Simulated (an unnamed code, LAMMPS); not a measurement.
# Glassy 57SiO2-27Al2O3-16BaO (mol %) (149 atoms): where an added charge goes

Aim: add and remove one electron in glassy 57SiO2-27Al2O3-16BaO (mol %) (149 atoms), with atoms held and relaxed, and read trapping energy and localisation.

Main program and level: unnamed code; Kohn-Sham DFT, PBE, PAW (set soft_1), plane waves.

## Step 1: The starting structure

The cell holds 149 atoms: 25 Si, 24 Al, 7 Ba and 93 O. Cell: a = 12.514 Å, b = 12.514 Å, c = 12.514 Å, α = 90.0°, β = 90.0°, γ = 90.0°. 149 atoms (25 Si, 24 Al, 7 Ba, 93 O) placed at random at 3.22 g/cm³, melted at 4000 K for 10 ps at fixed volume with the Morse and Coulomb pair potential with partial charges (Pedone, Malavasi, Menziani, Cormack and Segre, J. Phys. Chem. B 110, 11780 (2006)). Quenched from 4000 K to 300 K at 25 K/ps and fixed volume, held 5 ps.

Limits known from the start: The quench rate of 25 K/ps far exceeds what a furnace or splat quench reaches, so expect more defects and frozen-in strain than in a real sample. The starting topology of bonds comes from the classical model, and needn't be the one that DFT or experiment would give. Sampling is at Γ alone, for a cell whose shortest periodic width is 13 Å. No spin–orbit coupling is included, so levels derived from the heavy atoms are approximate.

## Step 2: Single point at the start

A single point comes first, to see the forces before anything moves.

input.yaml

```yaml
crystal:
  lattice:
    - [12.514, 0.0, 0.0]
    - [0.0, 12.514, 0.0]
    - [0.0, 0.0, 12.514]
  atoms:
    - { symbol: Si, position: [0.64357, 0.2394, 0.01029] }
    - { symbol: Si, position: [0.49532, 0.48535, 0.39649] }
    - { symbol: Si, position: [0.5764, 0.72184, 0.6669] }
    - { symbol: Si, position: [0.1826, 0.23865, 0.41625] }
    - { symbol: Si, position: [0.60424, 0.38747, 0.8107] }
    - { symbol: Si, position: [0.8887, 0.721, 0.89425] }
    - { symbol: Si, position: [0.6292, 0.35352, 0.55332] }
    - { symbol: Si, position: [0.85724, 0.10276, 0.99796] }
    - { symbol: Si, position: [0.2603, 0.75945, 0.86175] }
    - { symbol: Si, position: [0.65949, 0.82917, 0.87854] }
    - { symbol: Si, position: [0.7625, 0.51578, 0.96061] }
    - { symbol: Si, position: [0.43938, 0.90386, 0.56042] }
    - { symbol: Si, position: [0.14288, 0.54502, 0.92952] }
    - { symbol: Si, position: [0.2374, 0.72188, 0.19826] }
    - { symbol: Si, position: [0.45747, 0.07521, 0.74529] }
    - { symbol: Si, position: [0.27336, 0.60062, 0.42044] }
    - { symbol: Si, position: [0.28202, 0.21052, 0.62651] }
    - { symbol: Si, position: [0.10825, 0.95542, 0.91434] }
    - { symbol: Si, position: [0.09977, 0.14128, 0.76837] }
    - { symbol: Si, position: [0.48634, 0.37065, 0.15933] }
    - { symbol: Si, position: [0.81008, 0.14834, 0.31128] }
    - { symbol: Si, position: [0.26278, 0.74394, 0.6241] }
    - { symbol: Si, position: [0.35536, 0.54941, 0.03747] }
    - { symbol: Si, position: [0.98238, 0.95741, 0.29466] }
    - { symbol: Si, position: [0.00681, 0.77514, 0.67626] }
    - { symbol: Al, position: [0.829, 0.39574, 0.40236] }
    - { symbol: Al, position: [0.88262, 0.22622, 0.70943] }
    - { symbol: Al, position: [0.27685, 0.19413, 0.1813] }
    - { symbol: Al, position: [0.19788, 0.96264, 0.15596] }
    - { symbol: Al, position: [0.78681, 0.55179, 0.1935] }
    - { symbol: Al, position: [0.46548, 0.78493, 0.01367] }
    - { symbol: Al, position: [0.03895, 0.25396, 0.06844] }
    [... 111 atom lines left out ...]
    - { symbol: O, position: [0.48177, 0.9236, 0.06626] }
    - { symbol: O, position: [0.93064, 0.72514, 0.59105] }
    - { symbol: O, position: [0.28135, 0.19935, 0.49915] }
    - { symbol: O, position: [0.64477, 0.82227, 0.37969] }
    - { symbol: O, position: [0.13975, 0.35267, 0.44104] }
    - { symbol: O, position: [0.72433, 0.06382, 0.36286] }
kpoints:
  mp_grid: { grid: [1, 1, 1] }
hamiltonian:
  xc: pbe
  pseudopotentials: { kind: paw, paw: { folder: soft_1 } }
scf:
  occupations: { method: gaussian, width: 0.025 }
output:
  forces: true
```

Launch:

```sh
> dft run input.yaml --threads 8 --pin off --max-ram 15872MiB --backend cpu --events-out ev --progress --plain --runs-dir out
```

Numbers of over 12 decimals in the logs are rounded to 6 here.

Log:

```text
[...]
Pseudopotentials: kind: paw
Pseudopotential: Si, paw, valence charge 4, recommended cutoff 420 eV (normal), soft_1/Si.paw
Pseudopotential: Al, paw, valence charge 3, recommended cutoff 420 eV (normal), soft_1/Al.paw
Pseudopotential: Ba, paw, valence charge 10, recommended cutoff 420 eV (normal), soft_1/Ba.paw
Pseudopotential: O, paw, valence charge 6, recommended cutoff 420 eV (normal), soft_1/O.paw
[... 5 lines on functional and potentials left out ...]
Crystal: 149 atoms, lattice volume = 1959.695 Å³
Basis set: ecut = 420 eV, 38401 PW (Γ), exchange–correlation on 180×180×180 points (8 copies of the dense FFT grid, shifted against one another)
Bands: 549, of which v1, the nominal top of the filled ones, is band 400 counted from 1 (399 counted from 0)
Symmetry: 1 space group operations
Space group: P1 (ITA 1), of the structure as read, at distance tolerance 1.3e-4 Å
k-points: 1
[... 9 lines on functional and potentials left out ...]
Initial density: superposition of atomic densities (chi_scale 0.1, normalization cell, long waves 29 % of neutral atoms (reshape's long-wave potential 1.29 eV rms, cloud 2.81 Å wide))
Initial wavefunctions: pseudopotential atomic-orbital guess
[...]
SCF iter   1: F=—  HF=-123472.506128 eV  |F-HF|=—  |Δ(HF+E_count)|=         —  Δρ=1.10e-1  dr2=2.66e2  ethr=3.10e-3  ⟨swp⟩=7.0  Hψ=2680  notcnv=0  defer=135
preconditioner: auto → Resta (q_TF=auto, 2.350 Å⁻¹)  ε∞=3.8  [insulator: Δε(μ)=0.584 eV  Ē_g=14.000 eV  σ=0.025 eV  W_gap=1.00  n_scr=436 (ndim 8)  ℏωp=23.5 eV  f_vac=0.013  D(μ)=0.00/eV (n_scr^D=0)  ε∞_Penn≈3.8]
SCF iter   2: F=—  HF=-123403.807383 eV  |F-HF|=—  |Δ(HF+E_count)|=    6.87e1  Δρ=4.17e-2  dr2=3.95e1  ethr=3.10e-3  ⟨swp⟩=4.0  Hψ=1441  notcnv=0  defer=141
SCF iter   3: F=—  HF=-123395.493963 eV  |F-HF|=—  |Δ(HF+E_count)|=    8.31e0  Δρ=1.90e-2  dr2=1.14e1  ethr=3.10e-3  ⟨swp⟩=5.0  Hψ=733  notcnv=0  defer=56
automatic band count: iteration 3 solves 464 bands in place of 549: the levels show a gap, and the empty bands left out lie too high to hold charge; the band table lists the bands solved (type scf.n_extra_bands for more)
SCF iter   4: F=—  HF=-123393.151823 eV  |F-HF|=—  |Δ(HF+E_count)|=    2.34e0  Δρ=6.48e-3  dr2=6.99e-1  ethr=1.42e-3  ⟨swp⟩=4.0  Hψ=846  notcnv=0  defer=59
SCF iter   5: F=—  HF=-123393.164231 eV  |F-HF|=—  |Δ(HF+E_count)|=   1.24e-2  Δρ=3.04e-3  dr2=1.86e-1  ethr=8.74e-5  ⟨swp⟩=3.0  Hψ=1137  notcnv=0  defer=59
[...]
SCF iter  12: F=—  HF=-123393.203082 eV  |F-HF|=—  |Δ(HF+E_count)|=   3.59e-7  Δρ=3.35e-6  dr2=1.92e-7  ethr=1.40e-10  ⟨swp⟩=2.0  Hψ=789  notcnv=0  defer=59
SCF iter  13: F=-123393.203082 eV  HF=-123393.203082 eV  |F-HF|=1.83e-8  |Δ(HF+E_count)|=   6.09e-8  Δρ=8.90e-7  dr2=1.92e-8  ethr=1.25e-11  ⟨swp⟩=4.0  Hψ=1510  notcnv=0
SCF 1 converged in 13 iterations: F = -123393.203082 eV  dr2 = 1.92e-8
[...]
SCF converged after 13 iterations
Free energy (F): -123393.203082 eV
Harris-Foulkes:  -123393.203082 eV  (|F-HF|=1.83e-8)
Internal energy: -123393.203082 eV  (E = F + TS)
E sigma→0 (E₀):  -123393.203082 eV
Fermi energy:    6.696405 eV
--- Per-component energies (eV) ---
[...]
Σ components = -123393.203082   (vs F -123393.203082, Δ=0.00e0)
--- Forces (eV/Å), atoms counted from 1 ---
  atom   1  Si     0.44513258    -1.36862287    -0.12027557
  atom   2  Si    -2.00983449    -0.45155469    -1.55236638
  atom   3  Si     0.99241639     2.92749502     0.50729046
  atom   4  Si    -2.16094534    -0.39729582     1.73569228
[...]
atom 149  O     -1.13912178    -0.95409471     0.10183365
  max |Σ_I F_I| component: 1.81e-5 eV/Å
```

Wall time 11 s (8 threads of INTEL XEON PLATINUM 8581C at 2.30GHz (Emerald Rapids), shared host); peak memory 3.1 GiB; 74 s of CPU time.

Reading the cycles: dr2 is the Hartree energy of the density residual (eV), the measure of convergence; HF is the Harris–Foulkes estimate of the energy, which meets the free energy F at convergence.

The r.m.s. force at the start is 1.3 eV/Å.

## Step 3: Relaxation

The atoms are relaxed in the fixed cell, aiming at the force tolerance of the input.

input.yaml

```yaml
crystal:
  lattice:
    - [12.514, 0.0, 0.0]
    - [0.0, 12.514, 0.0]
    - [0.0, 0.0, 12.514]
  atoms:
    [... the 149 atom lines of step 2 ...]
kpoints:
  mp_grid: { grid: [1, 1, 1] }
hamiltonian:
  xc: pbe
  pseudopotentials: { kind: paw, paw: { folder: soft_1 } }
scf:
  occupations: { method: gaussian, width: 0.025 }
output:
  forces: true
relax:
  f_tol: 0.05
  max_steps: 120
```

Log:

```text
[...]
Crystal: 149 atoms, lattice volume = 1959.695 Å³
Basis set: ecut = 420 eV, 38401 PW (Γ), exchange–correlation on 180×180×180 points (8 copies of the dense FFT grid, shifted against one another)
Bands: 549, of which v1, the nominal top of the filled ones, is band 400 counted from 1 (399 counted from 0)
Symmetry: 1 space group operations
[...]
k-points: 1
[...]
SCF iter   1: F=—  HF=-123472.506128 eV  |F-HF|=—  |Δ(HF+E_count)|=         —  Δρ=1.10e-1  dr2=2.66e2  ethr=3.10e-3  ⟨swp⟩=7.0  Hψ=2680  notcnv=0  defer=135
[...]
SCF iter   9: F=—  HF=-123393.203081 eV  |F-HF|=—  |Δ(HF+E_count)|=   3.42e-4  Δρ=7.84e-5  dr2=9.46e-5  ethr=3.64e-8  ⟨swp⟩=2.0  Hψ=790  notcnv=0  defer=144
SCF iter  10: F=-123393.203080 eV  HF=-123393.203076 eV  |F-HF|=4.42e-6  |Δ(HF+E_count)|=   5.29e-6  Δρ=1.60e-5  dr2=5.29e-6  ethr=7.81e-9  ⟨swp⟩=4.0  Hψ=1619  notcnv=0
SCF 1 converged in 10 iterations: F = -123393.203080 eV  dr2 = 5.29e-6
[...]
relax step   1: F+E_penalty+E_count = -123393.20308038 eV  Δ(F+E_penalty+E_count) = +0.000e0 eV  max|allowed force component| = 7.980e0 eV/Å  Δτ_max = 0.0000 Å  (10 SCF iters, dr2 threshold 6.25e-5 eV, accepted)
[...]
relax step   2: F+E_penalty+E_count = -123398.79276413 eV  Δ(F+E_penalty+E_count) = -5.590e0 eV  max|allowed force component| = 4.486e0 eV/Å  Δτ_max = 0.1950 Å  (7 SCF iters, dr2 threshold 1.00e-4 eV, accepted)
[...]
relax step   3: F+E_penalty+E_count = -123402.70923843 eV  Δ(F+E_penalty+E_count) = -3.916e0 eV  max|allowed force component| = 2.066e0 eV/Å  Δτ_max = 0.2000 Å  (7 SCF iters, dr2 threshold 1.00e-4 eV, accepted)
relax step   4: F+E_penalty+E_count = -123403.95599955 eV  Δ(F+E_penalty+E_count) = -1.247e0 eV  max|allowed force component| = 7.616e-1 eV/Å  Δτ_max = 0.2000 Å  (7 SCF iters, dr2 threshold 1.00e-4 eV, accepted)
relax step   5: F+E_penalty+E_count = -123404.26085334 eV  Δ(F+E_penalty+E_count) = -3.049e-1 eV  max|allowed force component| = 4.941e-1 eV/Å  Δτ_max = 0.1645 Å  (6 SCF iters, dr2 threshold 7.88e-5 eV, accepted)
relax step   6: F+E_penalty+E_count = -123404.34946699 eV  Δ(F+E_penalty+E_count) = -8.861e-2 eV  max|allowed force component| = 2.671e-1 eV/Å  Δτ_max = 0.2000 Å  (6 SCF iters, dr2 threshold 3.32e-5 eV, accepted)
relax step   7: F+E_penalty+E_count = -123404.47601935 eV  Δ(F+E_penalty+E_count) = -1.266e-1 eV  max|allowed force component| = 1.542e-1 eV/Å  Δτ_max = 0.2000 Å  (7 SCF iters, dr2 threshold 2.08e-5 eV, accepted)
relax step   8: F+E_penalty+E_count = -123404.45353747 eV  Δ(F+E_penalty+E_count) = +2.248e-2 eV  max|allowed force component| = 2.978e-1 eV/Å  Δτ_max = 0.2000 Å  (8 SCF iters, dr2 threshold 6.95e-6 eV, rejected (line search))
relax step   9: F+E_penalty+E_count = -123404.53234199 eV  Δ(F+E_penalty+E_count) = -5.632e-2 eV  max|allowed force component| = 1.348e-1 eV/Å  Δτ_max = 0.0960 Å  (9 SCF iters, accepted)
relax step  10: F+E_penalty+E_count = -123404.55032008 eV  Δ(F+E_penalty+E_count) = -1.798e-2 eV  max|allowed force component| = 1.024e-1 eV/Å  Δτ_max = 0.1000 Å  (7 SCF iters, dr2 threshold 6.06e-6 eV, accepted)
relax step  11: F+E_penalty+E_count = -123404.55232926 eV  Δ(F+E_penalty+E_count) = -2.009e-3 eV  max|allowed force component| = 9.264e-2 eV/Å  Δτ_max = 0.1500 Å  (7 SCF iters, dr2 threshold 6.05e-6 eV, accepted)
relax step  12: F+E_penalty+E_count = -123404.56203391 eV  Δ(F+E_penalty+E_count) = -9.705e-3 eV  max|allowed force component| = 1.335e-1 eV/Å  Δτ_max = 0.0606 Å  (7 SCF iters, dr2 threshold 4.95e-6 eV, accepted)
relax step  13: F+E_penalty+E_count = -123404.56283742 eV  Δ(F+E_penalty+E_count) = -8.035e-4 eV  max|allowed force component| = 9.154e-2 eV/Å  Δτ_max = 0.0935 Å  (6 SCF iters, dr2 threshold 1.46e-5 eV, accepted)
relax step  14: F+E_penalty+E_count = -123404.57073730 eV  Δ(F+E_penalty+E_count) = -7.900e-3 eV  max|allowed force component| = 5.986e-2 eV/Å  Δτ_max = 0.0294 Å  (6 SCF iters, dr2 threshold 3.94e-6 eV, accepted)
relax step  15: F+E_penalty+E_count = -123404.57324196 eV  Δ(F+E_penalty+E_count) = -2.505e-3 eV  max|allowed force component| = 2.321e-1 eV/Å  Δτ_max = 0.2000 Å  (10 SCF iters, accepted)
relax step  16: F+E_penalty+E_count = -123404.58873563 eV  Δ(F+E_penalty+E_count) = -1.549e-2 eV  max|allowed force component| = 8.894e-2 eV/Å  Δτ_max = 0.1126 Å  (6 SCF iters, dr2 threshold 2.30e-5 eV, accepted)
relax step  17: F+E_penalty+E_count = -123404.59551292 eV  Δ(F+E_penalty+E_count) = -6.777e-3 eV  max|allowed force component| = 1.500e-1 eV/Å  Δτ_max = 0.2000 Å  (10 SCF iters, accepted)
relax step  18: F+E_penalty+E_count = -123404.61010486 eV  Δ(F+E_penalty+E_count) = -1.459e-2 eV  max|allowed force component| = 7.513e-2 eV/Å  Δτ_max = 0.0860 Å  (7 SCF iters, dr2 threshold 3.31e-6 eV, accepted)
relax step  19: F+E_penalty+E_count = -123404.60146383 eV  Δ(F+E_penalty+E_count) = +8.641e-3 eV  max|allowed force component| = 1.999e-1 eV/Å  Δτ_max = 0.1260 Å  (9 SCF iters, rejected (line search))
relax step  20: F+E_penalty+E_count = -123404.61551269 eV  Δ(F+E_penalty+E_count) = -5.408e-3 eV  max|allowed force component| = 9.197e-2 eV/Å  Δτ_max = 0.0619 Å  (9 SCF iters, accepted)
relax step  21: F+E_penalty+E_count = -123404.61206792 eV  Δ(F+E_penalty+E_count) = +3.445e-3 eV  max|allowed force component| = 9.725e-2 eV/Å  Δτ_max = 0.1000 Å  (9 SCF iters, rejected (line search))
relax step  22: F+E_penalty+E_count = -123404.62089330 eV  Δ(F+E_penalty+E_count) = -5.381e-3 eV  max|allowed force component| = 8.128e-2 eV/Å  Δτ_max = 0.0489 Å  (9 SCF iters, accepted)
relax step  23: F+E_penalty+E_count = -123404.61928967 eV  Δ(F+E_penalty+E_count) = +1.604e-3 eV  max|allowed force component| = 2.277e-1 eV/Å  Δτ_max = 0.0500 Å  (6 SCF iters, dr2 threshold 5.16e-6 eV, rejected (line search))
[...]
relax step  24: F+E_penalty+E_count = -123404.62323695 eV  Δ(F+E_penalty+E_count) = -2.344e-3 eV  max|allowed force component| = 4.640e-2 eV/Å  Δτ_max = 0.0238 Å  (8 SCF iters, accepted)
SCF converged after 8 iterations
Free energy (F): -123404.623237 eV
[...]
Internal energy: -123404.623237 eV  (E = F + TS)
E sigma→0 (E₀):  -123404.623237 eV
Fermi energy:    6.713093 eV
[...]
Σ components = -123404.623237   (vs F -123404.623237, Δ=0.00e0)
--- Forces (eV/Å), atoms counted from 1 ---
  atom   1  Si    -0.00068651     0.00018054    -0.00105631
  atom   2  Si     0.00055766    -0.00243020     0.00532942
  atom   3  Si     0.00049381    -0.00771701     0.00105254
  atom   4  Si    -0.00285515    -0.01718436     0.01410244
[...]
atom 149  O      0.00652002    -0.00348215     0.00025781
  max |Σ_I F_I| component: 2.59e-5 eV/Å
--- Relaxed structure (24 steps of the walk, 20 accepted, 0 SCFs on fresh bases) ---
  F+E_penalty+E_count = -123404.62323695 eV   max|allowed force component| = 4.640e-2 eV/Å
  atoms:
    - { symbol: Si, position: [0.635939, 0.242982, 0.011435] }
    - { symbol: Si, position: [0.485308, 0.495161, 0.389216] }
    - { symbol: Si, position: [0.556511, 0.729264, 0.669120] }
    - { symbol: Si, position: [0.192482, 0.250547, 0.426004] }
[...]
- { symbol: O, position: [0.760064, 0.033037, 0.351799] }
```

Elapsed: 2.6 min, on 8 threads; peak memory 3.1 GiB.

The relaxation converged after 24 steps, 11.4 eV below its start, with a largest force component of 0.046 eV/Å.

(Part 1 of 4 ends here.)

[Logs are printed without paths, hosts, clocks, repeated set-up lines and the standing remarks that a program may print on its own settings, such as how far it seeks lower states.]

[Hosts, paths, dates, database ids (printed as entryN), source tags and the programs' standing remarks are cut or masked in the printed files.]
